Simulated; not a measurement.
# Li_i (4-fold void) (+1) in a 88-atom cell of Li5SbO5 (C2/m), part 2 of 2

Wanted: the geometry of Li_i (4-fold void) at charge +1 in Li5SbO5 (C2/m), and the states that it brings. We take a cell of 88 host atoms with 1 Li put in.

Plane-wave PAW DFT, PBEsol and r2SCAN; relaxation and single points of a defect supercell at fixed charge in a uniform background.

So far. Step 3 (Single point): Under PBEsol at the first k-point of a 2×2×2 shifted mesh, the highest filled state is spread over 13 of 89 atoms, and the lowest empty one, 3.54 eV above it, is spread over 43 of 89 atoms.

**4. Single point, r2SCAN**

r2SCAN on the same structure is run to see how far the result rests on the functional, though not on the errors that semilocal functionals share; the sampling changes too, to one point at (¼, ¼, ¼), so differences hold both changes. This run also reports how far each state near the gap is spread.

The sampling is now one point at (¼, ¼, ¼).

Input file qp1.r2scan/input.yaml:

```yaml
crystal:
  checkpoint: "../qp1.relax.run"
  host: checkpoint
total_charge: 1
basis:
  ecutwfc: 500
  xc_grid: 2
hamiltonian:
  xc: r2scan
kpoints:
  mp_grid: { grid: [1, 1, 1], shift: [0.25, 0.25, 0.25] }
scf:
  occupations: { method: fermi_dirac, width: 0.01 }
  max_iter: 100
output:
  forces: true
  eigenvalues: true
  charged_corrections:
    epsilon: [3.28, 3.42, 3.24]
    static_epsilon: [[14.06, 0.0, 0.71], [0.0, 11.71, 0.0], [0.71, 0.0, 10.3]]
    defect_position: [0.242796, 0.242796, 0.293623]
  eigenstates: { localisation: true }
  populations: true
  band_densities: [{ bands: [v1, v1] }, { bands: [c1, c1] }]
  write_density: true
  write_potential: true
  volumetric_format: npy
  elf: true
checkpoint:
  write: "../qp1.r2scan.run"
  compress: false
  write_wavefunctions: false
  write_every: 100000
```

Launch:

```console
dft run input.yaml --threads 4 --pin off --max-ram 7536MiB --backend cpu --events-out ev --progress --plain --runs-dir out
```

Run time: 57 s. Hardware: 4 threads of Arm Neoverse V1, shared host; peak memory 2.4 GiB; 3.7 min of CPU time.

Under r2SCAN at one point at (¼, ¼, ¼) the largest force component on this structure is 0.22 eV/Å, so it isn't at rest in these settings.

Under r2SCAN at one point at (¼, ¼, ¼), the highest filled state is spread over 12 of 89 atoms, and the lowest empty one, 4.20 eV above it, is spread over 42 of 89 atoms.

Smooth density of the highest filled band in the ac plane at fractional y = 0.243, through the centre, with atoms of O and Li within 0.45 Å of it.

Ten steps, logarithmic in the rise over the least value, from '_' (0.00 Å⁻³) to '@' (0.45 Å⁻³), each cell a mean:
```
____________....______________________..++@@@@++..________
______________________________________--**%%##==..____..__
______________________________________::--==--..__________
______________________________....______....______________
______________________________....________________________
__________________________________________________________
__________________________________________________________
__________________________________________________________
__________________________________________________________
____________________________________________....__________
__________________________________________::--::__________
__________________________________________::--..__________
__________________________________________::--..__________
__________________________________________..______________
__________________________________________________________
__________________________________________________________
__________________________________________________________
__________________________________________________________
..____________________________________________________....
..__________________________________________________..::::
..__________________________________________________......
________________________________________..::--::..________
________________....__________________..--**##**--________
____________......____________________..++@@@@**..________
```
Columns run along a (10.5 Å), rows up along c (11.6 Å). Atoms in or near the plane, at fractional coordinates: O at (0.25, 0.01), O at (0.26, 0.52), O at (0.75, 0.99), O at (0.75, 0.51), Li at (0.23, 0.35).

From the caveats of place-levels on the PBEsol run of this state at a 2×2×2 shifted mesh, each cut to its opening words:

- charge +1: it parts from the run at its places by a charge that spreads by about 3.5 Å along one vector (1.3 Å or more is wide), by its potential at epsilon [3.28, 3.42, [...]
- charge +1: its alignment with the host at atomic sites is doubtful: the mean over the far sites moves by -0.0680 eV from their farther parts to their nearer, more than [...]
- charge +1: its displacements don't fall off away from the defect: farther atoms stand 0.049 Å off the host's places

**5. What came out**

| Item | Value |
| --- | --- |
| charge | +1 |
| total moment | none, the run has no spin polarisation |
| energy gained in the first finished relaxation of this state as set up | 3.03 eV, from the start as set up |
| largest displacement from the places given at the start (PBEsol) | 0.70 Å |
| neighbours of Li89 (PBEsol) | O 1.96, O 2.03, O 2.05, Li 2.06, Li 2.29, O 2.46, O 2.48 Å |
| highest filled state at the first k-point (PBEsol, 2×2×2 shifted mesh) | spread over 13 of 89 atoms |
| lowest empty state at the first k-point (PBEsol, 2×2×2 shifted mesh) | 3.54 eV above it, spread over 43 of 89 atoms |
| highest filled state at the first k-point (r2SCAN, one point at (¼, ¼, ¼)) | spread over 12 of 89 atoms |
| lowest empty state at the first k-point (r2SCAN, one point at (¼, ¼, ¼)) | 4.20 eV above it, spread over 42 of 89 atoms |

What this shows: At charge +1 the cell relaxes by 3.03 eV from its start (a figure that depends in part on that start) in its first finished relaxation; after the last one (PBEsol) atoms stand up to 0.70 Å from the places given at the start; at the first k-point (PBEsol, 2×2×2 shifted mesh) the highest filled state is spread over 13 of 89 atoms and the lowest empty one lies 3.54 eV above it. place-levels (PBEsol) holds charge +1 at 0 μB, and puts (+1/0) at 3.29 eV (with band filling) (no change of the lowest state) above the valence top, with a gap of 3.13 eV. The energy fell by 3.027 eV from the randomly displaced start; against the sites as typed, Li89 ends farthest off, by 0.70 Å, once the mean shift is taken out. Li89 ends 0.70 Å from where it was put, so the defect's name tells the start alone. Against a neutral run at the same places, place-levels reads the difference in charge as wide (3.51 Å where it is widest against the cell, wide from 1.28 Å); the carrier so read can be that of either run. What this leaves open (PBEsol results): the images are only 8.1 Å apart; PBEsol makes the gap too small and tends to spread out bound carriers; spin–orbit coupling, which can matter with heavy atoms, is left out.

[Logs are printed without paths, hosts, clocks, repeated set-up lines and the standing remarks that a program may print on its own settings, such as how far it seeks lower states.]

[Hosts, paths, dates, database ids (printed as entryN), source tags and the programs' standing remarks are cut or masked in the printed files.]

[A defect's name tells the site on which it was built; relaxed atoms can leave that site.]

[For some hosts the program warned that the k-mesh of the response run may be too coarse for force constants and the static dielectric constant; such warnings are not shown here.]
